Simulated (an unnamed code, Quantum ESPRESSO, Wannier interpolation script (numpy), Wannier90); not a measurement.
# Berry curvature and Hall response of MnO, part 3 of 3

Wanted: a Wannier model of MnO with spin–orbit coupling, checked against the run, and its Hall response.

Quantum ESPRESSO and Wannier90; PBE, plane waves, spinors with spin–orbit coupling; Wannier interpolation.

So far. Step 2 (Self-consistent run): The run ends ferromagnetic, in the typed pattern.

### Step 10. Spin Hall conductivity by postw90

Level of this step: PBE plane-wave DFT on spinors with spin-orbit coupling, PseudoDojo norm-conserving fully relativistic potentials; Wannier interpolation, rigid bands, intrinsic parts; majority spin along the axis (Wannier90).

postw90 gives one component by its own formula, as a check of size and sign.

Input file w.win:

```
(the same file with)
berry = true
berry_task = shc
shc_method = qiao
berry_kmesh = 25 25 25
shc_alpha = 1
shc_beta = 2
shc_gamma = 3
kubo_adpt_smr = false
kubo_smr_fixed_en_width = 0.1
fermi_energy_min = 8.3408
fermi_energy_max = 10.3408
fermi_energy_step = 0.1
```

Command:

```
> OMP_NUM_THREADS=1 mpirun -n 2 postw90.x w > shc.out
```

The log of the run:

```text
[excerpt: banners, tables of k-points and intermediate centres left out]
                                    SYSTEM
                                    ------
                              Lattice Vectors (Ang)
                    a_1     2.971294  -1.716981   0.000000
                    a_2     2.971294   1.716981   0.000000
                    a_3    -1.984629   0.000000   2.810309
                   Unit Cell Volume:      28.67446  (Ang^3)
                        Reciprocal-Space Vectors (Ang^-1)
                    b_1     1.057315  -1.829719   0.746671
                    b_2     1.057315   1.829719   0.746671
                    b_3    -0.000000   0.000000   2.235763
 *----------------------------------------------------------------------------*
 |   Site       Fractional Coordinate          Cartesian Coordinate (Ang)     |
 +----------------------------------------------------------------------------+
 | mn   1   0.50020   0.50020   0.50067   |    1.97884   0.00000   1.40702    |
 | o    1   0.74980   0.74980   0.24934   |    3.96093  -0.00000   0.70071    |
 *----------------------------------------------------------------------------*
 *-------------------------------- POSTW90 -----------------------------------*
 |  Number of Wannier Functions               :                20             |
 |  Number of electrons per state             :                 1             |
 |  Scissor shift applied to conduction bands :             0.000             |
 |  Number of valence bands                   :       not defined             |
 |  Fermi energy     :      21 steps from    8.341 to   10.341 eV             |
 |  Output verbosity (1=low, 5=high)          :                 1             |
 |  Timing Level (1=low, 5=high)              :                 1             |
[... cut ...]
 +----------------------------------------------------------------------------+
 | Completeness relation is fully satisfied [Eq. (B1), PRB 56, 12847 (1997)]  |
 +----------------------------------------------------------------------------+
 |                  b_k Vectors (Ang^-1) and Weights (Ang^2)                  |
 |                  ----------------------------------------                  |
 |            No.         b_k(x)      b_k(y)      b_k(z)        w_b           |
 |            ---        --------------------------------     --------        |
 +----------------------------------------------------------------------------+
 |                           b_k Directions (Ang^-1)                          |
 |                           -----------------------                          |
 |            No.           x           y           z                         |
 |            ---        --------------------------------                     |
 +----------------------------------------------------------------------------+
 Reading restart information from file w.chk :
 written on   at 21:33:29 ... done
 Reading overlaps from w.mmn in get_AA_R
 Reading spin matrices from w.spn in get_SS_R : Created
 Reading spin matrices from w.spn in get_SHC_R : Created
 Reading overlaps from w.mmn in get_SHC_R
 Properties calculated in module  b e r r y
   * Spin Hall Conductivity
     Qiao's SHC (Phys.Rev.B 98.214402)
     Fermi energy scan
 Calculation started
   k-points       wall      diff
 Interpolation grid: 25 25 25
 Using fixed smearing
       fixed smearing width    0.100 eV
 Output data files related to Spin Hall conductivity:
   * w-shc-fermiscan.dat
 All done: postw90 exiting
```

The component asked for, z:xy, has its spin off the axis of the moments.

T = 0 K, mesh [25, 25, 25]. The spin Hall conductivity, z:xy by shift of the Fermi energy, zero at the Fermi energy typed for the model:

```
shift of the Fermi energy (eV)  spin Hall conductivity, z:xy ((hbar/e) S/cm)
                        -1.000                                           6.3
                        -0.900                                           0.2
                        -0.800                                           9.6
                        -0.700                                          15.5
                        -0.600                                            12
                        -0.500                                          10.4
                        -0.400                                           8.5
                        -0.300                                           4.8
                        -0.200                                           0.3
                        -0.100                                          -5.6
                         0.000                                            -7
                         0.100                                          -3.3
                         0.200                                          -2.2
                         0.300                                          -1.5
                         0.400                                          -1.2
                         0.500                                          -0.7
                         0.600                                          -4.4
                         0.700                                          -6.3
                         0.800                                          -8.4
                         0.900                                         -10.5
                         1.000                                         -14.5
```

The scan is centred on the Fermi energy typed for the model. At zero temperature and on this coarse mesh it is a rough check.

### Step 11. Results

| Property | Result |
| --- | --- |
| Hall conductivities | none obtained |

In words: No Hall value is taken from this chain: the model missed its limits, as told above.

[Logs and program files are shortened in this print: banners, set-up blocks, solver, clock and traceback lines can be left out without a mark of their own.]

[Logs are printed without paths, hosts, clocks, repeated set-up lines and the standing remarks that a program may print on its own settings, such as how far it seeks lower states.]

[Hosts, paths, dates, database ids (printed as entryN), source tags and the programs' standing remarks are cut or masked in the printed files.]

[Where a cell is said to come from a database of computed structures, the database is the Materials Project.]

[Lattice constants of own cells that a recipe calls measured were typed without a cited source.]

[This study's Quantum ESPRESSO runs used version 7.5.]
